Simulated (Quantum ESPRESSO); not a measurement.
**Core-hole calculation of the Cl K edge in ZrCl (P-3m1)**

Aim: the near-edge shape at the Cl K edge of ZrCl (P-3m1), and what the core hole does to it.

Program: Quantum ESPRESSO 7.5. Level of theory: X-ray absorption near-edge structure, plane-wave PAW PBEsol, one-electron final states by a Lanczos continued fraction. Results are calculated unless marked as measured.

## Step 1: The structure

The structure is trigonal, space group P-3m1 (No. 164). Conventional cell: a = 3.347 Å, b = 3.347 Å, c = 9.568 Å, α = 90.00°, β = 90.00°, γ = 120.00°. Zr has 3 Cl at 2.64 Å nearest. Nearest to Cl lie 3 Zr at 2.64 Å. Farther neighbours and most contacts between anions are not listed.

## Step 2: The field without a hole

A plain self-consistent run shows whether there is a gap, which decides the set-up of the core-hole run.

Input file scf.in:

```
&control
   calculation='scf', prefix='x', pseudo_dir='../pp', outdir='tmp', tprnfor=.true.
/
&system
   ibrav=0, nat=4, ntyp=3, nbnd=23
   ecutwfc=51, ecutrho=300
   occupations='smearing', smearing='mv', degauss=0.015
/
&electrons
   conv_thr=4.0e-08, electron_maxstep=120
   mixing_beta=0.5
/
ATOMIC_SPECIES
Zr 1.0 Zr.pbesol-spn-kjpaw.UPF
Cl3 1.0 Cl.pbesol-nl-kjpaw.UPF
Cl 1.0 Cl.pbesol-nl-kjpaw.UPF
CELL_PARAMETERS angstrom
  3.34721105 0.00000000 0.00000000
  -1.67360552 2.89876980 0.00000000
  0.00000000 0.00000000 9.56814730
ATOMIC_POSITIONS crystal
Zr   0.33333333 0.66666667 0.36887481
Zr   0.66666667 0.33333333 0.63112519
Cl3  0.33333333 0.66666667 0.81905170
Cl   0.66666667 0.33333333 0.18094830
K_POINTS automatic
9 9 3 0 0 0
```

Input file Zr.pbesol-spn-kjpaw.ld1.in:

```
&input
   title='Zr', zed=40., rel=1, iswitch=3, dft='PBESOL',
   config='[Kr] 5s2 5p0 4d2'
/
&inputp
   file_pseudopw='Zr.pbesol-spn-kjpaw.UPF', author='',
   lpaw=.true.,
   pseudotype=3,
   lloc=-1,
   rcloc=1.5,
   which_augfun='PSQ',
   rmatch_augfun_nc=.true.,
   nlcc=.true.,
   new_core_ps=.true.,
   rcore=1.2,
   tm=.true.,
   lgipaw_reconstruction=.true., use_paw_as_gipaw=.true.
/
6
4S  1  0  2.00  0.00  1.20  1.30  0.0
5S  2  0  2.00  0.00  1.20  1.30  0.0
4P  2  1  6.00  0.00  1.20  1.50  0.0
5P  3  1  0.00  0.00  1.20  1.50  0.0
4D  3  2  2.00  0.00  1.20  1.60  0.0
4D  3  2  0.00  0.50  1.20  1.60  0.0
```

Input file Cl.pbesol-nl-kjpaw.ld1.in:

```
&input
   title='Cl', zed=17., rel=1, iswitch=3, dft='PBESOL',
   config='[Ne] 3s2 3p5 3d-1'
/
&inputp
   file_pseudopw='Cl.pbesol-nl-kjpaw.UPF', author='',
   lpaw=.true.,
   pseudotype=3,
   lloc=2,
   which_augfun='PSQ',
   rmatch_augfun_nc=.true.,
   nlcc=.true.,
   new_core_ps=.true.,
   rcore=1.3,
   tm=.true.,
   lgipaw_reconstruction=.true., use_paw_as_gipaw=.true.
/
5
3S  1  0  2.00  0.00  1.20  1.30  0.0
3S  1  0  0.00  6.20  1.20  1.30  0.0
3P  2  1  5.00  0.00  1.30  1.60  0.0
3P  2  1  0.00  3.20  1.30  1.60  0.0
3D  3  2  0.00  1.50  1.10  1.10  0.0
```

The run is started by

```
> OMP_NUM_THREADS=1 mpirun --oversubscribe --bind-to none -np 4 pw.x -nk 4 -in scf.in > scf.out
```

What it wrote:

```text
     [... banner and references ...]
using ibrav=0 with symmetry is DISCOURAGED, use correct ibrav instead

     G-vector sticks info
     --------------------

     Using Slab Decomposition

     bravais-lattice index     =            0
     lattice parameter (alat)  =       6.3253  a.u.
     unit-cell volume          =     626.5003 (a.u.)^3
     number of atoms/cell      =            4
     number of atomic types    =            3
     number of electrons       =        38.00
     number of Kohn-Sham states=           23
     kinetic-energy cutoff     =      51.0000  Ry
     charge density cutoff     =     300.0000  Ry
     scf convergence threshold =      4.0E-08
     mixing beta               =       0.5000
     number of iterations used =            8  plain     mixing
     Exchange-correlation= SLA  PW   PSX  PSC
                           (   1   4  10   8   0   0   0)

     celldm(1)=   6.325312  celldm(2)=   0.000000  celldm(3)=   0.000000
     celldm(4)=   0.000000  celldm(5)=   0.000000  celldm(6)=   0.000000

     crystal axes: (cart. coord. in units of alat)
               a(1) = (   1.000000   0.000000   0.000000 )
               a(2) = (  -0.500000   0.866025   0.000000 )
               a(3) = (   0.000000   0.000000   2.858543 )

     reciprocal axes: (cart. coord. in units 2 pi/alat)
               b(1) = (  1.000000  0.577350 -0.000000 )
               b(2) = (  0.000000  1.154701  0.000000 )
               b(3) = (  0.000000 -0.000000  0.349829 )

     PseudoPot. #1 for Zr:     Pseudo is Projector augmented-wave + core cor, Zval = 12.0

     PseudoPot. #2 for Cl:     Pseudo is Projector augmented-wave + core cor, Zval =  7.0

     PseudoPot. #3 for Cl:     Pseudo is Projector augmented-wave + core cor, Zval =  7.0

     atomic species   valence    mass     pseudopotential
     Zr               12.00     1.00000     Zr( 1.00)
     Cl3               7.00     1.00000     Cl( 1.00)
     Cl                7.00     1.00000     Cl( 1.00)

      6 Sym. Ops. (no inversion) found

   Cartesian axes

     site n.     atom                  positions (alat units)
         1        Zr     tau(   1) = (  -0.0000000   0.5773503   1.0544446  )
         2        Zr     tau(   2) = (   0.5000000   0.2886751   1.8040986  )
         3        Cl3    tau(   3) = (  -0.0000000   0.5773503   2.3412946  )
         4        Cl     tau(   4) = (   0.5000000   0.2886751   0.5172485  )

     number of k points=    31  Marzari-Vanderbilt smearing, width (Ry)=  0.0150
                       cart. coord. in units 2pi/alat
        k(    1) = (   0.0000000   0.0000000   0.0000000), wk =   0.0082305
        k(    2) = (   0.0000000   0.0000000   0.1166095), wk =   0.0164609
        k(    3) = (   0.0000000   0.1283001   0.0000000), wk =   0.0493827
        k(    4) = (   0.0000000   0.1283001   0.1166095), wk =   0.0493827
        k(    5) = (   0.0000000   0.2566001   0.0000000), wk =   0.0493827
[...]
k(   29) = (  -0.1111111  -0.3207501   0.1166095), wk =   0.0987654
        k(   30) = (  -0.1111111  -0.4490502   0.1166095), wk =   0.0987654
        k(   31) = (  -0.2222222  -0.5132002   0.1166095), wk =   0.0987654

     Dense  grid:    54933 G-vectors     FFT dimensions: (  36,  36, 100)

     Smooth grid:    30773 G-vectors     FFT dimensions: (  30,  30,  90)

     Initial potential from superposition of free atoms

     starting charge      37.9960, renormalised to      38.0000
     Starting wfcs are   34 randomized atomic wfcs
     Checking if some PAW data can be deallocated...

     per-process dynamical memory:    56.3 Mb

     Self-consistent Calculation

     iteration #  1     ecut=    51.00 Ry     beta= 0.50
     Davidson diagonalization with overlap
     ethr =  1.00E-02,  avg # of iterations =  2.0

     Threshold (ethr) on eigenvalues was too large:
     Diagonalizing with lowered threshold

[...]
total energy              =    -762.41160480 Ry
     estimated scf accuracy    <       0.00850430 Ry

[...]
total energy              =    -762.41388166 Ry
[...]
iteration # 10     ecut=    51.00 Ry     beta= 0.50
     Davidson diagonalization with overlap
     ethr =  1.83E-09,  avg # of iterations =  5.7

     total energy              =    -762.41388211 Ry
     estimated scf accuracy    <       0.00000041 Ry

     iteration # 11     ecut=    51.00 Ry     beta= 0.50
     Davidson diagonalization with overlap
     ethr =  1.07E-09,  avg # of iterations =  2.6

     total energy              =    -762.41388213 Ry
     estimated scf accuracy    <       0.00000004 Ry

     iteration # 12     ecut=    51.00 Ry     beta= 0.50
     Davidson diagonalization with overlap
     ethr =  1.14E-10,  avg # of iterations =  4.2

     End of self-consistent calculation

          k = 0.0000 0.0000 0.0000 (  3827 PWs)   bands (ev):

   -39.4813 -39.4045 -17.8317 -17.3679 -17.2737 -17.2737 -17.1933 -17.1933
    -7.5472  -7.4231   3.0052   3.8379   5.8480   5.8480   5.8670   5.8670
     7.0334   8.2247  10.2092  10.3537  10.3537  10.6317  10.6317

          k = 0.0000 0.0000 0.1166 (  3845 PWs)   bands (ev):

   -39.4812 -39.4045 -17.8316 -17.3681 -17.2738 -17.2738 -17.1933 -17.1933
    -7.5252  -7.4459   3.1681   3.6112   5.8273   5.8273   5.8883   5.8883
     7.2845   8.0199  10.2378  10.3568  10.3568  10.6210  10.6210

          k = 0.0000 0.1283 0.0000 (  3837 PWs)   bands (ev):

   -39.4726 -39.4000 -17.8089 -17.4207 -17.2918 -17.2844 -17.2553 -17.2037
[...]
7.2579   8.3330   9.9557  10.0197  10.4463  10.7182  10.8935

          k = 0.0000 0.1283 0.1166 (  3863 PWs)   bands (ev):

[...]
7.4164   8.1612   9.9462  10.0311  10.4486  10.8040  10.8811

          k = 0.0000 0.2566 0.0000 (  3859 PWs)   bands (ev):

[...]
7.5034   8.5123   9.3859   9.5633  10.7729  11.1330  11.5848

[...]
k = 0.2222 0.5132 0.1166 (  3869 PWs)   bands (ev):

[...]
k = 0.3333 0.5774 0.0000 (  3861 PWs)   bands (ev):

[...]
k = 0.3333 0.5774 0.1166 (  3864 PWs)   bands (ev):

[...]
k = 0.0000-0.1283 0.1166 (  3863 PWs)   bands (ev):

[...]
k = 0.0000-0.2566 0.1166 (  3836 PWs)   bands (ev):

[...]
k = 0.0000-0.3849 0.1166 (  3850 PWs)   bands (ev):

[...]
k = 0.0000-0.5132 0.1166 (  3859 PWs)   bands (ev):

[...]
k =-0.1111-0.3208 0.1166 (  3841 PWs)   bands (ev):

[...]
7.6840   8.5943   9.1236   9.5299  10.7270  11.7322  11.8602

          k =-0.1111-0.4491 0.1166 (  3852 PWs)   bands (ev):

[...]
-6.9409  -6.8997   3.1733   3.2587   4.1604   4.3792   4.9951   5.0168
     8.0145   8.2927   8.7300  10.0754  10.9716  12.2316  12.5475

          k =-0.2222-0.5132 0.1166 (  3869 PWs)   bands (ev):

   -39.3910 -39.3736 -17.7715 -17.7376 -17.5768 -17.4609 -17.4008 -17.3398
    -6.8318  -6.8087   3.2377   3.2882   4.1879   4.3320   4.4334   4.4600
     8.2273   8.6641   8.7712  10.2884  10.7018  12.5278  12.6353

     the Fermi energy is     9.5702 ev

!    total energy              =    -762.41388214 Ry
     total all-electron energy =    -16230.714413 Ry
     estimated scf accuracy    <       0.00000002 Ry
     smearing contrib. (-TS)   =      -0.00125241 Ry
     internal energy E=F+TS    =    -762.41262973 Ry

     The total energy is F=E-TS. E is the sum of the following terms:
     one-electron contribution =    -104.05903110 Ry
     hartree contribution      =      68.50750145 Ry
     xc contribution           =     -49.33019677 Ry
     ewald contribution        =    -169.36690648 Ry
     one-center paw contrib.   =    -508.16399683 Ry

     convergence has been achieved in  12 iterations

     Forces acting on atoms (cartesian axes, Ry/au):

     atom    1 type  1   force =     0.00000000    0.00000000   -0.00403065
     atom    2 type  1   force =     0.00000000    0.00000000    0.00402525
     atom    3 type  2   force =     0.00000000   -0.00000000   -0.01108708
     atom    4 type  3   force =     0.00000000    0.00000000    0.01109248

     Total force =     0.016686     Total SCF correction =     0.000609

     XML data file, charge density, pseudopotentials, collected wavefunctions

=------------------------------------------------------------------------------=
   JOB DONE.
=------------------------------------------------------------------------------=
```

Elapsed: 40 s, on 4 MPI ranks of AMD EPYC 7571, shared host; peak memory 0.14 GiB.

Absorbing atoms carry a label of their own (element plus a letter or digit), as the spectrum program needs them as separate species.

The mesh shows no gap, so the system is treated as a metal and the core electron is put at the Fermi level (neutral cell).

## Step 3: Spectrum without a core hole, Cl atom 3

Without a hole the spectrum is the empty density of states of the right symmetry on the absorber, weighted by matrix elements. It needs only the small cell and serves as the baseline.

The absorber has 3 Zr at 2.64 Å (pyramidal, site symmetry 3m).

Input file xspectra.in:

```
&input_xspectra
   calculation='xanes_dipole', edge='K'
   prefix='x', outdir='tmp', xiabs=2, xe0=9.5702
   xonly_plot=.false., x_save_file='xanes.sav'
   xniter=3000, xcheck_conv=20, xerror=0.005
   xcoordcrys=.false., xepsilon(1)=1, xepsilon(2)=0, xepsilon(3)=0
/
&plot
   xnepoint=413, xemin=-10, xemax=45, terminator=.true., cut_occ_states=.true.
   xgamma=0.4
/
&pseudos
   filecore='../Cl.wfc'
/
&cut_occ
   cut_desmooth=0.1, cut_stepl=0.05, cut_stepu=0.05, cut_ierror=1e-5
/
10 10 3 0 0 0
```

The run is started by

```
> OMP_NUM_THREADS=1 mpirun --oversubscribe --bind-to none -np 4 xspectra.x -nk 4 -in xspectra.in > xspectra.out
```

What it wrote:

```text
     [... banner and references ...]
Reading input_file

     calculation: xanes_dipole

     xepsilon  [cartesian coordinates]:   1.000000   0.000000   0.000000

     xonly_plot: FALSE
        => complete calculation: Lanczos + spectrum plot

     filecore (core-wavefunction file): ../Cl.wfc

     main plot parameters:
        cut_occ_states: TRUE
        gamma_mode:  constant
        -> using xgamma [eV]:  0.40
        xemin [eV]: -10.00
        xemax [eV]:  45.00
        xnepoint:  413
        xe0 [eV]:   9.570200 (energy zero read in input file)

[...]
Results of STEP 1 successfully written in x_save_file
     x_save_file name:
     ->  xanes.sav
     x_save_file version:  2

     ... End STEP 1 ...

     ... Begin STEP 2 ...

     The spectrum is calculated using the following parameters:
        xe0 [eV]:    9.5702
        the occupied states are elimintate from the spectrum
        xemin [eV]: -10.00
        xemax [eV]:  45.00
        xnepoint:  413
        constant broadening parameter [eV]:    0.400
        Core level energy [eV]:  -2822.
         (from electron binding energy of neutral atoms in X-ray data booklet)

     Cross-section successfully written in xanes.dat

     ... End STEP 2 ...

                                END JOB XSpectra
```

Run time: 5.5 min. Hardware: 4 MPI ranks; peak memory 0.12 GiB.

The Cl K spectrum, Cl atom 3, no core hole (energy from the energy zero of the input (xe0, at the border of filled and empty states); intensity scaled to a mean of 1 over the first 20 eV; the points at xe0, where the cut of filled states can leave a spike, are interpolated; polarised curves are means over the symmetry-equivalent atoms):

```tsv
E (eV)	isotropic	ε ⊥ c	ε ∥ c
-2.0	0.05	0.05	0.05
-1.5	0.06	0.07	0.06
-1.0	0.08	0.09	0.07
-0.5	0.13	0.14	0.10
0.0	0.24	0.27	0.18
0.5	0.40	0.47	0.26
1.0	0.70	0.86	0.39
1.5	0.78	0.94	0.46
2.0	0.71	0.73	0.66
2.5	1.00	0.91	1.20
3.0	1.40	1.25	1.72
3.5	1.55	1.44	1.78
4.0	1.34	1.20	1.61
4.5	0.79	0.71	0.95
5.0	0.63	0.58	0.74
5.5	0.75	0.69	0.87
6.0	0.91	0.81	1.10
6.5	1.04	0.80	1.53
7.0	1.28	0.81	2.22
7.5	1.05	0.79	1.57
8.0	1.06	0.99	1.20
8.5	1.43	1.43	1.42
9.0	1.52	1.63	1.29
9.5	1.31	1.50	0.95
10.0	1.47	1.77	0.86
10.5	1.40	1.70	0.80
11.0	1.16	1.42	0.65
11.5	1.00	1.21	0.59
12.0	0.97	1.14	0.65
12.5	0.87	0.95	0.71
13.0	0.87	0.92	0.78
13.5	0.85	0.87	0.80
14.0	0.80	0.83	0.76
14.5	0.77	0.72	0.85
15.0	0.72	0.62	0.92
15.5	0.74	0.62	0.97
16.0	0.82	0.75	0.96
16.5	0.93	0.90	0.98
17.0	0.97	0.89	1.13
17.5	0.90	0.77	1.17
18.0	1.00	0.88	1.24
18.5	1.12	1.04	1.26
19.0	1.11	1.01	1.33
19.5	1.23	1.18	1.33
20.0	1.20	1.28	1.05
20.5	1.17	1.29	0.94
21.0	1.23	1.33	1.02
21.5	1.13	1.21	0.97
22.0	0.98	1.06	0.83
22.5	1.00	1.07	0.87
23.0	1.00	1.07	0.87
23.5	1.09	1.11	1.05
24.0	1.08	1.03	1.20
24.5	1.02	0.96	1.15
25.0	0.96	0.91	1.05
25.5	1.13	1.13	1.12
26.0	1.23	1.29	1.13
26.5	1.25	1.30	1.16
27.0	1.11	1.10	1.12
27.5	1.04	0.97	1.19
28.0	1.07	0.97	1.27
28.5	1.14	1.09	1.22
29.0	1.16	1.12	1.24
29.5	1.04	0.96	1.21
30.0	1.04	0.93	1.25
30.5	1.14	1.01	1.39
31.0	1.14	0.98	1.45
31.5	1.00	0.91	1.19
32.0	0.94	0.87	1.07
```

Main maxima below 24 eV (height): 1.3 eV (0.80), 3.6 eV (1.56), 7.0 eV (1.28), 8.8 eV (1.57), 10.2 eV (1.54), 19.6 eV (1.25) and 21.0 eV (1.23). A K edge sees empty p states; the first features are Cl p mixed into the empty d states of the Zr neighbours, and the broad ones above probably into the cations' higher empty bands.

## Step 4: Another broadening

The final state's lifetime shortens with energy, so measured features broaden above the edge; the saved Lanczos coefficients are redrawn with a width that grows.

Input file xspectra_plot.in:

```
&input_xspectra
   calculation='xanes_dipole', edge='K'
   prefix='x', outdir='tmp', xiabs=2, xe0=9.5702
   xonly_plot=.true., x_save_file='xanes.sav'
   xniter=3000, xcheck_conv=20, xerror=0.005
   xcoordcrys=.false., xepsilon(1)=1, xepsilon(2)=0, xepsilon(3)=0
/
&plot
   xnepoint=413, xemin=-10, xemax=45, terminator=.true., cut_occ_states=.true.
   gamma_mode='variable', gamma_energy(1)=4, gamma_energy(2)=25, gamma_value(1)=0.32, gamma_value(2)=2.5
/
&pseudos
   filecore='../Cl.wfc'
/
&cut_occ
   cut_desmooth=0.1, cut_stepl=0.05, cut_stepu=0.05, cut_ierror=1e-5
/
10 10 3 0 0 0
```

The run is started by

```
> OMP_NUM_THREADS=1 xspectra.x -in xspectra_plot.in > xspectra_plot.out
```

What it wrote:

```text
     [... banner and references ...]
Reading input_file
     -------------------------------------------------------------------------

     calculation: xanes_dipole

     xonly_plot: TRUE
        => only the spectrum plot

     main plot parameters:
        cut_occ_states: TRUE
        gamma_mode:  variable
        -> first, constant up to point ( 4.00, 0.32) [eV]
        -> then, linear up to point (25.00, 2.50) [eV]
        -> finally, constant up to xemax
        xemin [eV]: -10.00
        xemax [eV]:  45.00
        xnepoint:  413
[...]
xemin [eV]: -10.00
        xemax [eV]:  45.00
        xnepoint:  413
        energy-dependent broadening parameter:
         -> first, constant up to point ( 4.00, 0.32) [eV]
         -> then, linear up to point (25.00, 2.50) [eV]
         -> finally, constant up to xemax
        Core level energy [eV]:  -2822.
         (from electron binding energy of neutral atoms in X-ray data booklet)

     Cross-section successfully written in xanes.dat

     -------------------------------------------------------------------------
                                END JOB XSpectra
     -------------------------------------------------------------------------
[key lines of the parts left out:]
Fermi level [eV]:   9.9018
```

Elapsed: 14 s, on 1 MPI rank; peak memory 0.05 GiB.

With a Lorentzian half width 0.32 eV up to 4 eV, rising linearly to 2.5 eV at 25 eV, the maxima are 1.2 eV (0.85), 3.6 eV (1.68), 7.0 eV (1.17), 9.0 eV (1.34) and 20.3 eV (1.07).

## Step 5: Supercell without a hole, the energy reference

The photon energy needs a difference of total energies, so the cell and mesh of the coming hole run are first run without a hole.

Input file scf.in:

```
&control
   calculation='scf', prefix='x', pseudo_dir='../pp', outdir='tmp', tprnfor=.true.
/
&system
   ibrav=0, nat=12, ntyp=2, nbnd=70
   ecutwfc=51, ecutrho=300
   occupations='smearing', smearing='mv', degauss=0.015
/
&electrons
   conv_thr=1.2e-07, electron_maxstep=120
   mixing_beta=0.5
/
ATOMIC_SPECIES
Zr 1.0 Zr.pbesol-spn-kjpaw.UPF
Cl 1.0 Cl.pbesol-nl-kjpaw.UPF
CELL_PARAMETERS angstrom
  5.02081657 2.89876980 0.00000000
  0.00000000 -5.79753960 0.00000000
  0.00000000 0.00000000 -9.56814730
ATOMIC_POSITIONS crystal
Zr   0.00000000 0.66666667 0.63112519
Zr   0.33333333 0.33333333 0.63112519
Zr   0.66666667 0.00000000 0.63112519
Zr   0.33333333 0.00000000 0.36887481
Zr   0.66666667 0.66666667 0.36887481
Zr   0.00000000 0.33333333 0.36887481
Cl   0.00000000 0.66666667 0.18094830
Cl   0.33333333 0.33333333 0.18094830
Cl   0.66666667 0.00000000 0.18094830
Cl   0.33333333 0.00000000 0.81905170
Cl   0.66666667 0.66666667 0.81905170
Cl   0.00000000 0.33333333 0.81905170
K_POINTS automatic
5 5 3 0 0 0
```

The run is started by

```
> OMP_NUM_THREADS=1 mpirun --oversubscribe --bind-to none -np 4 pw.x -nk 4 -in scf.in > scf.out
```

What it wrote:

```text
     [... banner and references ...]
[banner, memory and clock lines left out]
Found identity + (  0.3333 -0.3333  0.0000) symmetry
     This is a supercell, fractional translations are disabled
     using ibrav=0 with symmetry is DISCOURAGED, use correct ibrav instead

     G-vector sticks info

     bravais-lattice index     =            0
     lattice parameter (alat)  =      10.9558  a.u.
     unit-cell volume          =    1879.5009 (a.u.)^3
[...]
atom    1 type  1   force =    -0.00000000   -0.00000270   -0.00401290
     atom    2 type  1   force =    -0.00000234    0.00000135   -0.00401290
     atom    3 type  1   force =     0.00000234    0.00000135   -0.00401290
[...]
atom   11 type  2   force =    -0.00000026    0.00000015    0.01133257
     atom   12 type  2   force =    -0.00000000   -0.00000030    0.01133257

     Total force =     0.029448     Total SCF correction =     0.000912

     XML data file, charge density, pseudopotentials, collected wavefunctions
[key lines of the parts left out:]
!    total energy              =   -2287.24121452 Ry
the Fermi energy is     9.5948 ev
convergence has been achieved in  10 iterations
```

Elapsed: 2.6 min, on 4 MPI ranks; peak memory 0.37 GiB.

Reference energy: -662490.353 eV with the cores included.

(Continued in part 2 of 4.)

[Banner, clock and machine lines of the logs are left out without a mark of their own.]

[Logs are printed without paths, hosts, clocks, repeated set-up lines and the standing remarks that a program may print on its own settings, such as how far it seeks lower states.]

[Hosts, paths, dates, database ids (printed as entryN), source tags and the programs' standing remarks are cut or masked in the printed files.]

[Lists of maxima count a maximum above −3 eV only where it reaches 4 % of the highest in the window and stands out from its surroundings by 2 % of it (1.5 % where it reaches 55 %); shoulders and weaker maxima are passed over, and of the rest the first, up to two pre-edge ones and the few strongest are named.]
